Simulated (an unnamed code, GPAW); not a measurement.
# Cost against accuracy in the optics of NiS2 (model structure)

Settings are changed, step by step, from a base run on NiS2 (model structure). The structure is a model built here, which may or may not match a known phase. The cell is first relaxed with the unnamed code.

Calculated with GPAW 26.7.0; DFT, RPBE, plane-wave PAW (GPAW data sets), scalar-relativistic, RPA, optical limit.

### Step 1. Starting point

The cell holds 3 atoms: 1 Ni and 2 S. Its edges and angles: a = 3.573 Å, b = 3.573 Å, c = 28.647 Å, α = 90.0°, β = 90.0°, γ = 60.0°. All O replaced by S in a single layer of NiO2. Vacuum lies along c. The height across the vacuum is the one that the program set for its solve, not the one typed.

### Step 2. Relaxation

The structure was built or cut out here, so it is relaxed before any spectrum is computed.

This step: DFT, RPBE, plane-wave PAW, default files, scalar-relativistic, relaxation (unnamed code).

File input.yaml:

```yaml
crystal:
  lattice:
    - [3.5732378597, 0.0, 0.0]
    - [1.7866189298, 3.0945147603, 0.0]
    - [0.0, 0.0, 17.90212731]
  atoms:
    - { symbol: Ni, position: [0.3333333333, 0.3333333333, 0.5], spin: 1.0 }
    - { symbol: S, position: [0.0, 0.0, 0.5676938] }
    - { symbol: S, position: [0.6666666667, 0.6666666667, 0.4323062] }
  periodic: [true, true, false]
magnetization:
  spin_polarized: true
kpoints:
  mp_grid: { grid: [7, 7, 1] }
scf:
  occupations: { method: fermi_dirac, width: 0.05 }
hamiltonian:
  xc: rpbe
output:
  forces: true
  stress: true
  write_density: true
  write_potential: true
  elf: true
  volumetric_format: npy
relax:
  f_tol: 0.02
  max_steps: 50
  cell: {}
```

On the command line:

```bash
> dft run input.yaml --threads 1 --pin off --max-ram 4096MiB --backend cpu --events-out ev --progress --plain --runs-dir out
```

Numbers of over 12 decimals in the logs are rounded to 6 here.

The log of the run:

```text
[...]
F+E_penalty+E_count = -7656.49692530 eV   max|allowed force component| = 8.184e-5 eV/Å   (the final SCF, on the basis selected at the relaxed cell)
  cell:  # Å, volume = 283.4761 Å³
    - [3.380258, 2.7308548595061104e-11, 0]
    - [1.690129, 2.927390, 0]
    - [0, 0, 28.647452]
  atoms:
    - { symbol: Ni, position: [0.333333, 0.333333, 0.312456] }
    - { symbol: S, position: [0, 0, 0.353477] }
    - { symbol: S, position: [0.666667, 0.666667, 0.271435] }
[key lines of the parts left out:]
SCF converged after 11 iterations
Magnetization: -0.0000 μB (15.0000 up, 15.0000 down)
Free energy (F): -7656.496925 eV
Fermi energy:    -5.475949 eV
P = ½ c Tr σ = 0.0077 N/m
```

It took 58 s on 1 thread of Arm Neoverse V1, shared host; peak memory 0.54 GiB.

With the open boundary the program solves in a cell lengthened to 28.6 Å along the normal; volumes below are of that cell.

The steps of the relaxation:

```csv
step,energy less that of the first step (eV),largest force component (eV/Å),volume (Å³)
1,0.0000,1.0154,316.77
2,-0.2373,0.3549,301.33
3,-0.3000,0.2185,279.08
4,-0.3077,0.0293,284.02
5,-0.3078,0.0000,283.48
6*,-0.3067,0.0001,283.48
```

Relaxation steps marked * repeat the geometry before them on a plane-wave basis chosen anew for their cell, so energy and pressure can jump there.

The run keeps the 12 symmetry operations that it works with, so distortions that break them were not tested.

```csv
cell as run,before,after,change
a (Å),3.573,3.380,-5.4 %
b (Å),3.573,3.380,-5.4 %
```

The atoms that moved most (Å, along periodic axes as changes of fractional coordinates times the final cell, across vacuum about the mean position):

```csv
atom,dx,dy,dz,length
S2,0.000,0.000,-0.037,0.037
S3,0.000,0.000,0.037,0.037
```

Final coordinates:

```xyz
3
Lattice="3.3803 0.0000 0.0000 1.6901 2.9274 0.0000 0.0000 0.0000 28.6475" Properties=species:S:1:pos:R:3
Ni    1.6901    0.9758    8.9511
S     0.0000    0.0000   10.1262
S     3.3803    1.9516    7.7759
```

The relaxation ends with a largest force component of 8.2e-5 eV/Å. No moment survives the cycle: this start ends non-magnetic.

### Step 3. Ground state

The self-consistent density comes first; it also tells whether there is a gap, which decides the occupations and the need for a Drude term.

This step: DFT, RPBE, plane-wave PAW (GPAW data sets), scalar-relativistic, ground state (GPAW 26.7.0).

The cell differs from the one that the last finished run ended in (c 28.647 → 17.902 Å).

File gs.py:

```python
from ase import Atoms
from ase.dft.bandgap import bandgap
from gpaw import GPAW, PW, FermiDirac

atoms = Atoms(['Ni', 'S', 'S'],
              cell=[[3.380258350292, 0.000000000029, 0.000000000000],
                    [1.690129175121, 2.927389602722, 0.000000000000],
                    [0.000000000000, 0.000000000000, 17.902127310000]],
              scaled_positions=[[0.333333333333, 0.333333333333, 0.500000000000],
                                [1.000000000000, 1.000000000000, 0.565642672700],
                                [0.666666666667, 0.666666666667, 0.434357327300]],
              pbc=[True, True, False])
atoms.set_initial_magnetic_moments([1.0, 0.0, 0.0])
atoms.calc = GPAW(mode=PW(500), xc='RPBE', kpts={'size': (8, 8, 1), 'gamma': True},
                  occupations=FermiDirac(0.05), maxiter=150, txt='gs.txt')
print('energy (eV)', atoms.get_potential_energy())
print('Fermi level (eV)', atoms.calc.get_fermi_level())
print('valence electrons', atoms.calc.get_number_of_electrons())
print('gap (eV)', bandgap(atoms.calc, output=None)[0])
print('direct gap (eV)', bandgap(atoms.calc, direct=True, output=None)[0])
print('moments', atoms.get_magnetic_moments().round(3).tolist())
atoms.calc.write('gs.gpw')
```

On the command line:

```bash
> OMP_NUM_THREADS=1 python gs.py
```

The log of the run:

```text
__  _  _
 | _ |_)|_||  |
 |__||  | ||/\| - 26.7.0

Versions:
  Python: 3.12.14
  ASE:    3.29.0
  Numpy:  2.5.5
  Scipy:  1.18.1
  Libxc:  7.0.0

Input parameters:
  mode=PW(ecut=500.0),
  kpts=MonkhorstPack(size=(8, 8, 1), gamma=True),
  maxiter=150,
  occupations=Occupations(name='fermi-dirac', width=0.05, fixmagmom=False),
  xc=XC(name='RPBE')

Diagonalizing LCAO Hamiltonian
Converting LCAO to pw mode

[...]
|         19 |         3.783 |     0.000 |         3.783 |     0.000 |

Gap: 0.704 eV
Transition (v -> c):
  (s=0, k=0, n=13, [0.00, 0.00, 0.00]) -> (s=1, k=3, n=14, [0.25, 0.25, 0.00])
Direct/indirect transitions are different
Direct gap: 1.105 eV
Transition at: (s=0->1, k=3, n=13, [0.25, 0.25, 0.00])
vacuum-level: 3.313  # V

--- standard output ---
energy (eV) -15.031689
Fermi level (eV) -2.191536
valence electrons 28.0
gap (eV) 0.703970
direct gap (eV) 1.104971
moments [0.0, -0.0, -0.0]
[key lines of the parts left out:]
Converged in 19 steps
Free energy:     -15.031746
dipole moment: (5.749329, -9.231672, 0.000007)  # |e|*Ang
```

Numbers from this step:

```
energy                 : -15.03 eV
Fermi energy           : -2.192 eV
gap on the k-mesh      : 0.7040 eV
direct gap on the mesh : 1.105 eV
electrons              : 28
```

There is a gap, 0.70 eV on this mesh (points off the mesh can give less), so no carriers' term is needed.

### Step 4. Bands for the response

At the fixed density, many empty bands are solved on the mesh of the response, since the spectrum sums over them.

This step: DFT, RPBE, plane-wave PAW (GPAW data sets), scalar-relativistic, bands at fixed density (GPAW 26.7.0).

File nscf.py:

```python
from ase.dft.bandgap import bandgap
from gpaw import GPAW, FermiDirac

calc = GPAW('gs.gpw').fixed_density(kpts={'size': (24, 24, 1), 'gamma': True}, nbands=53, convergence={'bands': 47},
                                    occupations=FermiDirac(0.001), txt='nscf.txt')
print('gap (eV)', bandgap(calc, output=None)[0])
print('direct gap (eV)', bandgap(calc, direct=True, output=None)[0])
print('top band over the Fermi level (eV)', min(calc.get_eigenvalues(kpt=k)[46] for k in range(len(calc.get_ibz_k_points()))) - calc.get_fermi_level())
calc.write('full.gpw', mode='all')
```

On the command line:

```bash
> OMP_NUM_THREADS=1 python nscf.py
```

The log of the run:

```text
Diagonalizing LCAO Hamiltonian
Converting LCAO to pw mode
convergence criteria:
- Maximum integral of absolute [eigenst]ate change: 4e-08 eV^2 / valence electron
maximum number of iterations: 150

SCF iterations
|iter     |      energy | eigst |  dens |  magmom |
|iter:   1||             | +3.51 |       |  +0.0000|
|iter:   2||             | +2.26 |       |  +0.0000|
|iter:   3||             | +1.60 |       |  +0.0000|
[...]
|iter:  16||             | -7.02 |       |  +0.0000|
|iter:  17||             | -7.38 |       |  +0.0000|
|iter:  18||             | -7.75c|       |  +0.0000|
SCF steps: 18
  __  _  _
 | _ |_)|_||  |
 |__||  | ||/\| - 26.7.0

Versions:
  Python: 3.12.14
  ASE:    3.29.0
  Numpy:  2.5.5
  Scipy:  1.18.1
  Libxc:  7.0.0

Input parameters:
  mode=PW(ecut=500.0),
  convergence={'bands': 47},
  gpts=array([18, 18, 96]),
  kpts=MonkhorstPack(size=(24, 24, 1), gamma=True),
  maxiter=150,
  nbands=53,
  occupations=Occupations(name='fermi-dirac', width=0.001, fixmagmom=False),
  parallel={},
  xc=XC(name='RPBE')

--- standard output ---
gap (eV) 0.679938
direct gap (eV) 0.909010
top band over the Fermi level (eV) 18.646757
```

Read-outs, printed or worked out from the files:

| Item | Value |
| --- | --- |
| gap on the k-mesh | 0.6799 eV |
| direct gap on the mesh | 0.9090 eV |

### Step 5. Dielectric function, RPA

Local fields let the induced charge screen the field inside the cell, which as a rule lowers ε, most along directions where the density is uneven.

This step: DFT, RPBE, plane-wave PAW (GPAW data sets), scalar-relativistic, RPA, optical limit (GPAW 26.7.0).

File df.py:

```python
from gpaw.response.df import DielectricFunction

df = DielectricFunction('full.gpw', frequencies={'type': 'nonlinear', 'domega0': 0.03, 'omega2': 8},
                        ecut=30,
                        eta=0.2,
                        nbands=47,
                        truncation='2D',
                        txt='df.txt')
for direction in ['x', 'z']:
    df.get_polarizability(xc='RPA', direction=direction, filename=f'df_{direction}.csv')
```

On the command line:

```bash
> OMP_NUM_THREADS=1 python df.py
```

The log of the run:

```text
Using integrator: PointIntegrator
NonLinearFrequencyDescriptor(from 0.000 to 87.150 eV, 528 points)
Nonperiodic BCs:  [False False  True]
Using integrator: PointIntegrator
NonLinearFrequencyDescriptor(from 0.000 to 87.150 eV, 528 points)
Nonperiodic BCs:  [False False  True]

Calculating chi0 body with:
    Ground state adapter containing:
    Number of spins: 2
    Number of kpoints: 576
    Number of irreducible kpoints: 61
    Number of completely occupied states: 14
    Number of partially occupied states: 14

    Linear response parametrization:
    q_c: [0.0, 0.0, 0.0]
[...]
Calculating chi0 optical extensions with:
    Ground state adapter containing:
    Number of spins: 2
    Number of kpoints: 576
    Number of irreducible kpoints: 61
    Number of completely occupied states: 14
    Number of partially occupied states: 14

    Linear response parametrization:
    Number of frequency points: 528
    Planewave cutoff: 30.0
    Number of bands: 47
    Number of planewaves: 81
    Broadening (eta): 0.2
Integrating chi0 head and wings.

Symmetries of q_c:
    Direct symmetries (Uq -> q): 6
    Indirect symmetries (TUq -> q): 6
In total 12 allowed symmetries.

61 groups of equivalent kpoints. 89.409722% reduction.

Integral kind: spectral function wings
```

Numbers from this step:

```
static polarisability along x : 10.57 Å
strongest absorbance peak     : 1.453 eV
peak absorbance               : 10.29 %
```

Values under the direct gap are tails of Lorentzian lines. Absorbance of the free sheet, E ∥ x against photon energy; read off at these points:

photon energy (eV), absorbance of the free sheet, E ∥ x (%) and a bar:
```
     0.00        0.0 
     0.50        0.4 #
     1.00        5.5 ################
     1.50       10.2 ##############################
     2.00        9.0 ##########################
     2.50        7.6 ######################
     3.00        7.9 #######################
     3.50        6.9 ####################
     4.00        6.0 ##################
     4.50        3.8 ###########
     5.00        4.0 ############
     5.50        4.9 ##############
     6.00        3.9 ############
     6.50        2.9 #########
     7.00        5.1 ###############
     7.50        6.7 ####################
     8.00        8.6 #########################
     8.21        9.1 ###########################
     8.50        8.5 #########################
     9.00        6.8 ####################
     9.50        7.3 #####################
    10.00        7.2 #####################
    10.50        7.6 ######################
    11.00        8.8 ##########################
    11.50        9.2 ###########################
    11.87        9.6 ############################
    12.00        9.3 ###########################
    12.50        7.8 #######################
    13.00        6.4 ###################
    13.50        5.3 ################
    14.00        5.1 ###############
    14.50        5.0 ###############
    15.00        5.2 ###############
    15.50        5.1 ###############
    16.00        4.8 ##############
    16.50        4.8 ##############
    17.00        5.0 ###############
    17.50        4.1 ############
    18.00        3.7 ###########
    18.50        3.5 ##########
```

The most distinct maxima of the absorbance of the free sheet, E ∥ x lie at 1.45, 8.21 and 11.87 eV, the highest at 1.45 eV. 

### Step 6. Broadening, 0.02 eV

The broadening is typed; it stands in for lifetimes and for the finite mesh, and it sets peak heights.

Changes to df.py since step 5:

```diff
@@ -4,3 +4,3 @@
                         ecut=30,
-                        eta=0.2,
+                        eta=0.02,
                         nbands=47,
@@ -8,3 +8,3 @@
                         txt='df.txt')
-for direction in ['x', 'z']:
+for direction in ['x']:
     df.get_polarizability(xc='RPA', direction=direction, filename=f'df_{direction}.csv')
```

On the command line:

```bash
> OMP_NUM_THREADS=1 python df.py
```

The log of the run:

```text
Using integrator: PointIntegrator
NonLinearFrequencyDescriptor(from 0.000 to 87.150 eV, 528 points)
Nonperiodic BCs:  [False False  True]
Using integrator: PointIntegrator
NonLinearFrequencyDescriptor(from 0.000 to 87.150 eV, 528 points)
Nonperiodic BCs:  [False False  True]

Calculating chi0 body with:
    Ground state adapter containing:
    Number of spins: 2
    Number of kpoints: 576
    Number of irreducible kpoints: 61
    Number of completely occupied states: 14
    Number of partially occupied states: 14

    Linear response parametrization:
    q_c: [0.0, 0.0, 0.0]
[...]
Calculating chi0 optical extensions with:
    Ground state adapter containing:
    Number of spins: 2
    Number of kpoints: 576
    Number of irreducible kpoints: 61
    Number of completely occupied states: 14
    Number of partially occupied states: 14

    Linear response parametrization:
    Number of frequency points: 528
    Planewave cutoff: 30.0
    Number of bands: 47
    Number of planewaves: 81
    Broadening (eta): 0.02
Integrating chi0 head and wings.

Symmetries of q_c:
    Direct symmetries (Uq -> q): 6
    Indirect symmetries (TUq -> q): 6
In total 12 allowed symmetries.

61 groups of equivalent kpoints. 89.409722% reduction.

Integral kind: spectral function wings
```

Numbers from this step:

| Property | Result |
| --- | --- |
| static polarisability along x | 10.77 Å |

The sum runs over mesh points 0.09 Å⁻¹ apart with no interpolation, so peaks are partly noise of the mesh; over so small a direct gap single mesh points weigh heavily, so ε∞, n and their changes from run to run can be far off.

The absorbance of the free sheet has structure finer than the step of the table below, so its rows give means over 0.5 eV, whole bins alone (the curve runs from 0 to 18.6 eV). Peaks (eV: height): base run 1.45: 10.3, 8.21: 9.11, 11.87: 9.58; broadening, 0.02 eV 1.21: 13.9, 1.31: 16.1, 1.49: 16.0, 1.73: 12.7, 1.99: 11.5, 8.15: 12.7, 11.87: 11.3.

The runs together. The absorbance of the free sheet by photon energy; means over each step:

```csv
photon energy (eV),base run (%),"broadening, 0.02 eV (%)"
0.5,0.587,0.0745
1.0,5.48,6.74
1.5,9.96,12.2
2.0,8.95,9.22
2.5,7.73,7.27
3.0,7.86,8.43
3.5,6.95,7.02
4.0,5.74,5.83
4.5,3.90,2.80
5.0,4.15,3.79
5.5,4.86,5.23
6.0,3.89,3.57
6.5,3.10,1.94
7.0,5.04,4.97
7.5,6.74,6.86
8.0,8.41,9.38
8.5,8.40,8.98
9.0,6.90,6.32
9.5,7.22,7.49
10.0,7.21,6.92
10.5,7.65,7.41
11.0,8.75,9.25
11.5,9.19,9.52
12.0,9.19,9.97
12.5,7.79,7.88
13.0,6.40,6.20
13.5,5.38,4.93
14.0,5.10,4.97
14.5,4.99,4.78
15.0,5.20,5.28
15.5,5.09,5.10
16.0,4.82,4.67
16.5,4.82,4.77
17.0,4.91,5.21
17.5,4.17,3.96
18.0,3.75,3.62
```

The static polarisability goes from 10.6 to 10.8 Å.

### Step 7. Fewer bands

The geometry of step 5 again, with the band count changed.

How many empty bands does the window need?

Changes to df.py since step 6:

```diff
@@ -4,4 +4,4 @@
                         ecut=30,
-                        eta=0.02,
-                        nbands=47,
+                        eta=0.2,
+                        nbands=25,
                         truncation='2D',
```

On the command line:

```bash
> OMP_NUM_THREADS=1 python df.py
```

The log of the run:

```text
Using integrator: PointIntegrator
NonLinearFrequencyDescriptor(from 0.000 to 76.487 eV, 515 points)
Nonperiodic BCs:  [False False  True]
Using integrator: PointIntegrator
NonLinearFrequencyDescriptor(from 0.000 to 76.487 eV, 515 points)
Nonperiodic BCs:  [False False  True]

Calculating chi0 body with:
    Ground state adapter containing:
    Number of spins: 2
    Number of kpoints: 576
    Number of irreducible kpoints: 61
    Number of completely occupied states: 14
    Number of partially occupied states: 14

    Linear response parametrization:
    q_c: [0.0, 0.0, 0.0]
[...]
Calculating chi0 optical extensions with:
    Ground state adapter containing:
    Number of spins: 2
    Number of kpoints: 576
    Number of irreducible kpoints: 61
    Number of completely occupied states: 14
    Number of partially occupied states: 14

    Linear response parametrization:
    Number of frequency points: 515
    Planewave cutoff: 30.0
    Number of bands: 25
    Number of planewaves: 81
    Broadening (eta): 0.2
Integrating chi0 head and wings.

Symmetries of q_c:
    Direct symmetries (Uq -> q): 6
    Indirect symmetries (TUq -> q): 6
In total 12 allowed symmetries.

61 groups of equivalent kpoints. 89.409722% reduction.

Integral kind: spectral function wings
```

This step gave:

- static polarisability along x: 10.47 Å
- strongest absorbance peak: 1.454 eV
- peak absorbance: 10.26 %

The runs together. Table of absorbance of the free sheet by photon energy; read off at these points:

```csv
photon energy (eV),base run (%),fewer bands (%)
0.0,0,0
1.0,5.53,5.52
1.5,10.2,10.2
2.0,9.01,9.02
3.0,7.95,8.02
4.0,5.99,6.03
5.0,4.04,4.08
5.5,4.94,4.99
6.0,3.94,-
7.0,5.06,-
8.0,8.55,-
8.2,9.11,-
9.0,6.80,-
10.0,7.18,-
11.0,8.79,-
11.9,9.53,-
12.0,9.30,-
13.0,6.41,-
14.0,5.10,-
15.0,5.21,-
16.0,4.79,-
17.0,4.98,-
18.0,3.75,-
```

The static polarisability goes from 10.6 to 10.5 Å and the strongest peak stays at 1.45 eV.

(Part 1 of 2 ends here.)

[Machine, clock and banner lines and Python warnings are left out of the logs.]

[Logs are printed without paths, hosts, clocks, repeated set-up lines and the standing remarks that a program may print on its own settings, such as how far it seeks lower states.]

[Hosts, paths, dates, database ids (printed as entryN), source tags and the programs' standing remarks are cut or masked in the printed files.]
